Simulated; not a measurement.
# The self-interstitial In_i (4-fold void) in In2O3 (R-3c) at charge +3, part 2 of 2

Aim: the structure, spin and electronic states of In_i (4-fold void) in In2O3 (R-3c) with charge +3. The model is a cell of 80 host atoms with 1 In put in.

Plane-wave PAW DFT, r2SCAN; relaxation and single points of a defect supercell at fixed charge in a uniform background.

So far: The structure; Relaxation, r2SCAN.

### 3. Single point

Level of this step: plane-wave PAW DFT, r2SCAN; single point of a charged defect supercell on the structure relaxed with r2SCAN; PAW set soft_1.

The relaxed structure is kept and the sampling changed to a 2×2×2 shifted mesh. This run also reports how far each state near the gap is spread.

The sampling is now a 2×2×2 shifted mesh.

The input, qp3.point/input.yaml:

```yaml
crystal:
  checkpoint: "../qp3.relax.run"
  host: checkpoint
total_charge: 3
basis:
  ecutwfc: 500
  xc_grid: 2
hamiltonian:
  xc: r2scan
  pseudopotentials: { kind: paw, paw: { folder: soft_1 } }
kpoints:
  mp_grid: { grid: [2, 2, 2], shift: [0.5, 0.5, 0.5] }
scf:
  occupations: { method: fermi_dirac, width: 0.01 }
  max_iter: 100
output:
  forces: true
  eigenvalues: true
  charged_corrections:
    epsilon: [5.22, 5.22, 4.98]
    static_epsilon: [12.14, 12.14, 15.15]
    defect_position: [0.232823, 0.310221, 0.176441]
  eigenstates: { localisation: true }
  populations: true
  band_densities: [{ bands: [v1, v1] }, { bands: [c1, c1] }]
  write_density: true
  write_potential: true
  volumetric_format: npy
checkpoint:
  read: "../qp3.relax.run"
  write: "../qp3.point.run"
  compress: false
  write_wavefunctions: false
  write_every: 100000
```

Launch:

```console
$ dft run input.yaml --threads 4 --pin off --max-ram 15073MiB --backend cpu --events-out ev --progress --plain --runs-dir out
```

Numbers of over 12 decimals in the logs are rounded to 6 here.

The program printed:

```text
[...]
crystal.checkpoint: the structure is that of <dir>, a `relax` run, at its step 8: its result, under r2scan at a charge of 3 e; 81 atoms read, 0 with a starting moment; crystal.structure_sha256 for this input is
[...]
Crystal: 81 atoms, lattice volume = 1020.616 Å³
Basis set: ecut = 500 eV, 25859 PW (Γ), exchange–correlation on 180×180×180 points (8 copies of the dense FFT grid, shifted against one another)
Bands: 438, of which v1, the nominal top of the filled ones, is band 357 counted from 1 (356 counted from 0)
Symmetry: 1 space group operations
[...]
k-points: 4 of 8 (time reversal used)
[...]
Stability of the state it starts from, as read at its close in the unpolarized treatment: not read negative (Ritz values of 1 − χ₀K, real part plus size of imaginary part, from 1.0 to 1.9, by its mixing steps under no symmetry)
[...]
SCF iter   6: F=-212536.585539 eV  HF=-212536.585539 eV  |F-HF|=7.16e-9  |Δ(HF+E_count)|=   1.07e-7  Δρ=1.77e-6  dr2=3.69e-8  dr2_τ=2.83e-9  ethr=1.40e-11  ⟨swp⟩=7.0  Hψ=11249  notcnv=0
SCF 1 converged in 6 iterations: F = -212536.585539 eV  dr2 = 3.69e-8
[...]
SCF converged after 6 iterations
Free energy (F): -212536.585539 eV
[...]
Internal energy: -212536.585539 eV  (E = F + TS)
E sigma→0 (E₀):  -212536.585539 eV
Fermi energy:    9.883566 eV
[...]
--- Forces (eV/Å), atoms counted from 1 ---
  atom   1  In     0.00005413     0.00079700     0.00537125
  atom   2  In     0.00041979    -0.00031050    -0.00302841
  atom   3  In     0.00009925     0.00037453    -0.00537643
  [... 1 atom left out ...]
  atom   5  O     -0.01145792    -0.01755735     0.00260777
  atom   6  O     -0.00974648     0.01775508     0.00202438
  atom   7  O      0.01989959    -0.00094083     0.00199207
  atom   8  O      0.01068040     0.01677020    -0.00255924
  atom   9  O     -0.02043309     0.00091595    -0.00199904
  atom  10  O      0.00907636    -0.01811872    -0.00149460
  [... 1 atom left out ...]
  atom  12  In    -0.00160289     0.00143848     0.00055743
  [... 11 atoms left out ...]
  atom  24  In    -0.00230793    -0.00074438    -0.00115968
  [... 56 atoms left out ...]
  atom  81  In     0.00074243    -0.00013482     0.00005567
  max |Σ_I F_I| component: 5.29e-4 eV/Å
[...]
F Makov-Payne    = n/a  (the rows are of the electrons' constant alone; dft place-levels tells what screens the charge)
[...]
--- Band table (eV) ---
[...]
[... further k-points left out ...]
--- Löwdin populations: 81 sites ---
  site symbol       q [e]
     0     In     11.7484
     1     In     11.7090
     2     In     11.7484
  [... 1 atom left out ...]
     4      O      6.7618
     5      O      6.7618
     6      O      6.7618
     7      O      6.7618
     8      O      6.7618
     9      O      6.7618
  [... 1 atom left out ...]
    11     In     11.7178
  [... 11 atoms left out ...]
    23     In     11.7178
  [... 56 atoms left out ...]
    80     In     11.7869
  spilling = 0.003625 (of n_electrons = 714.000000)
--- Band densities, each state counted as filled ---
  window                                       electrons  max residual (eV)  cut levels
  bands: [v1, v1]                               2.000000             1.8e-9           1
  bands: [c1, c1]                               2.000000             4.7e-5           0
```

Wall time 4.1 min (4 threads of Arm Neoverse V2, shared host); peak memory 9.6 GiB.

In the SCF lines HF is the Harris–Foulkes energy and dr2 the Hartree energy of the density residual, in eV; the loop may stop once dr2 is under the threshold and the program's other checks hold. Hψ counts applications of the Hamiltonian.

Under r2SCAN at a 2×2×2 shifted mesh the largest force component on this structure is 0.02 eV/Å.

States next to the filling edge at the first k-point, on the run's own zero (eigenstates.tsv). The participation number counts the atoms that a state is spread over, of 81; bands count from 0.

| spin | band | energy (eV) | occupation | participation | largest share on | share |
| --- | --- | --- | --- | --- | --- | --- |
| both | 351 | 8.724 | 2.00 | 32.9 | O15 | 0.07 |
| both | 352 | 8.753 | 2.00 | 31.9 | O57 | 0.06 |
| both | 353 | 8.753 | 2.00 | 31.9 | O80 | 0.06 |
| both | 354 | 8.777 | 2.00 | 41.5 | O77 | 0.04 |
| both | 355 | 8.820 | 2.00 | 26.7 | O15 | 0.09 |
| both | 356 | 8.820 | 2.00 | 26.7 | O49 | 0.09 |
| both | 357 | 10.934 | 0.00 | 80.2 | In12 | 0.01 |
| both | 358 | 12.766 | 0.00 | 78.9 | In2 | 0.02 |
| both | 359 | 13.854 | 0.00 | 49.2 | In81 | 0.05 |
| both | 360 | 14.089 | 0.00 | 55.7 | In42 | 0.05 |
| both | 361 | 14.089 | 0.00 | 55.7 | In24 | 0.04 |

Under r2SCAN at the first k-point of a 2×2×2 shifted mesh, the highest filled state is spread over 27 of 81 atoms, and the lowest empty one, 2.11 eV above it, is spread over 80 of 81 atoms.

Löwdin populations of the atoms near the centre, and their excess over far atoms of the same element, which can also hold differences between inequivalent host sites (the log counts sites from 0):

| atom | distance from the centre (Å) | electrons | excess |
| --- | --- | --- | --- |
| In81 | 0.78 | 11.787 | 0.076 |
| O5 | 1.79 | 6.762 | -0.005 |
| O6 | 1.83 | 6.762 | -0.005 |
| O9 | 1.86 | 6.762 | -0.005 |
| In3 | 2.47 | 11.748 | 0.037 |
| In24 | 2.61 | 11.718 | 0.007 |
| O7 | 2.67 | 6.762 | -0.005 |
| O10 | 2.69 | 6.762 | -0.005 |

Smooth density of the highest filled band in the ac plane at fractional y = 0.310, through the centre, with atoms of In and O within 0.45 Å of it.

Ten steps, logarithmic in the rise over the least value, from '0' (0.00 × 1e-2 Å⁻³) to '9' (2.84 × 1e-2 Å⁻³), each cell a mean:
```
258862000012210013688641001465310
025775200000000002478741000134310
111466512321000000135541122211001
442134423565311222212221144430023
776421110356531345542100013443124
699752000013320355664200000222113
479974100000000135454310000000012
246764200000000012322210000000001
123443101110000000010000000000000
001111002443100000110000011110000
000000002565300001344210012331000
023321001345410012368741013432100
024664200023432002359974102443200
013576410111232100246775200233210
000234310233211000112343124421110
100001110024420023321111035651000
332000000001330135653100014653001
455200000000000025886410001333101
245420011000000002577520011100000
023321000000000000024320011210000
000110000000000000000110001111000
111000000000000012210000011210000
344310001221000013454200013432001
367631000133200013577520013564201
```
Columns run along a (11.6 Å), rows up along c (11.6 Å). Atoms in or near the plane, at fractional coordinates: In at (0.34, 0.34), O at (0.14, 0.46), In at (0.32, 0.82), O at (0.13, 0.96), In at (0.82, 0.32), O at (0.63, 0.48), In at (0.82, 0.82), O at (0.62, 0.98).

Smooth density of the lowest empty band in the ac plane at fractional y = 0.310, through the centre, with atoms of In and O within 0.45 Å of it.

Values in units of 1e-2 Å⁻³, 13 rows by 16 columns, each cell a mean:
```
 0.1  0.6  0.5  0.2  0.3  0.1  0.2  0.3  0.2  1.0  0.5  0.1  0.2  0.1  0.1  0.2
 0.1  0.1  0.2  0.1  0.2  0.2  0.2  0.1  0.1  0.1  0.1  0.2  0.2  0.1  0.1  0.1
 0.1  0.0  0.1  0.2  0.2 -0.1  0.2  0.1  0.2  0.1  0.1  0.2  0.2  0.0  0.2  0.1
 0.2  0.2  0.1  0.1  0.2  0.2  0.3  0.1  0.2  0.2  0.1  0.1  0.2  0.2  0.2  0.1
 0.1  0.1  0.1  0.1  0.1  0.1  0.2  0.1  0.1  0.1  0.2  0.2  0.1  0.1  0.2  0.2
 0.2  0.2  0.3  0.2  0.1  0.1  0.2  0.2  0.1  0.1  0.2  0.2  0.1  0.1  0.2  0.3
 0.2  0.5  0.4  0.2  0.2  0.2  0.1  0.2  0.1  1.1  0.6  0.1  0.1  0.1  0.1  0.3
 0.2  0.5  2.1  0.2  0.4  0.1  0.1  0.1  0.2  0.2  0.5  0.1  0.3  0.2  0.1  0.2
 0.1  0.2  0.2  0.2  0.6  0.2  0.2  0.1  0.1  0.1  0.1  0.1  0.1  0.0  0.3  0.1
 0.4  0.6  0.3  0.4  0.5  0.6  0.5  0.2  0.3  0.3  0.1  0.1  0.2  0.2  0.4  0.2
 0.2  0.5  0.1  0.4  0.4  0.3  0.2  0.2  0.1  0.1  0.1  0.1  0.1  0.1  0.2  0.3
 0.2  0.2  0.2  0.2  0.2  0.2  0.2  0.1  0.1  0.2  0.2  0.2  0.1  0.1  0.1  0.2
 0.1  0.1  0.1  0.2  0.0  0.1  0.2  0.3  0.1  0.4  0.1  0.2  0.1  0.1  0.1  0.2
```
Columns run along a (11.6 Å), rows up along c (11.6 Å). Atoms in or near the plane, at fractional coordinates: In at (0.34, 0.34), O at (0.14, 0.46), In at (0.32, 0.82), O at (0.13, 0.96), In at (0.82, 0.32), O at (0.63, 0.48), In at (0.82, 0.82), O at (0.62, 0.98).

Valence density in the ac plane at fractional y = 0.310, through the centre, with atoms of In and O within 0.45 Å of it. It is the smooth field of the valence electrons, not physical close to the nuclei.

Values in units of 1e0 e/Å³, 13 rows by 16 columns, each cell a mean:
```
0.5 2.4 1.8 0.3 0.3 0.4 0.3 0.2 0.4 2.7 2.1 0.3 0.3 0.6 0.5 0.3
0.2 0.5 1.0 0.5 3.0 3.1 0.3 0.1 0.2 0.2 0.5 0.5 3.3 2.9 0.4 0.1
0.6 0.2 0.1 0.1 2.0 6.6 2.1 0.4 0.9 0.3 0.1 0.1 2.3 6.5 1.8 0.3
0.9 0.9 0.2 0.0 0.1 0.5 0.6 0.2 1.0 1.0 0.2 0.0 0.1 0.6 0.5 0.2
0.1 0.3 0.2 0.1 0.1 0.1 0.1 0.1 0.1 0.3 0.2 0.1 0.0 0.1 0.1 0.1
0.1 0.2 0.2 0.1 0.3 0.6 0.2 0.1 0.2 0.4 0.2 0.1 0.2 0.3 0.1 0.1
0.4 2.2 1.8 0.2 0.3 0.9 0.6 0.2 0.5 2.7 1.9 0.2 0.2 0.8 0.6 0.3
0.2 1.3 3.2 0.8 1.1 2.5 0.7 0.2 0.2 0.8 1.6 0.6 1.1 0.7 0.4 0.2
0.3 0.2 0.4 0.4 0.8 5.1 3.5 0.4 0.4 0.2 0.1 0.3 3.7 6.6 1.2 0.2
1.4 1.3 0.7 2.6 1.0 0.5 0.9 0.4 1.1 1.3 0.2 0.0 0.5 2.8 1.5 0.3
0.5 1.2 0.5 1.4 1.6 0.3 0.1 0.1 0.2 0.6 0.3 0.1 0.0 0.1 0.1 0.1
0.1 0.2 0.2 0.1 0.2 0.2 0.1 0.1 0.1 0.1 0.2 0.1 0.1 0.1 0.1 0.0
0.3 0.5 0.2 0.1 0.3 0.5 0.2 0.2 0.5 1.3 0.4 0.1 0.3 0.6 0.3 0.2
```
Columns run along a (11.6 Å), rows up along c (11.6 Å). Atoms in or near the plane, at fractional coordinates: In at (0.34, 0.34), O at (0.14, 0.46), In at (0.32, 0.82), O at (0.13, 0.96), In at (0.82, 0.32), O at (0.63, 0.48), In at (0.82, 0.82), O at (0.62, 0.98).

### 4. Summary of results

- charge: +3
- total moment: none, the run has no spin polarisation
- energy gained in the first finished relaxation of this state as set up: 12.88 eV, from the start as set up
- largest displacement from the places given at the start: 0.79 Å
- neighbours of In81: O 2.16, O 2.16, O 2.16, O 2.16, O 2.16, O 2.16 Å
- highest filled state at the first k-point: spread over 27 of 81 atoms
- lowest empty state at the first k-point: 2.11 eV above it, spread over 80 of 81 atoms

In words: At charge +3 the cell relaxes by 12.88 eV from its start (a figure that depends in part on that start) in its first finished relaxation; after the last one (r2SCAN) atoms stand up to 0.79 Å from the places given at the start; at the first k-point the highest filled state is spread over 27 of 81 atoms and the lowest empty one lies 2.11 eV above it. The energy fell by 12.876 eV from the randomly displaced start; against the sites as typed, In81 ends farthest off, by 0.79 Å, once the mean shift is taken out. In81 ends 0.78 Å from where it was put, so the defect's name tells the start alone. Limits: r2SCAN makes the gap too small and tends to spread out bound carriers; spin–orbit coupling, which can matter with heavy atoms, is left out.

[Logs are printed without paths, hosts, clocks, repeated set-up lines and the standing remarks that a program may print on its own settings, such as how far it seeks lower states.]

[Hosts, paths, dates, database ids (printed as entryN), source tags and the programs' standing remarks are cut or masked in the printed files.]

[A defect's name tells the site on which it was built; relaxed atoms can leave that site.]

[For some hosts the program warned that the k-mesh of the response run may be too coarse for force constants and the static dielectric constant; such warnings are not shown here.]
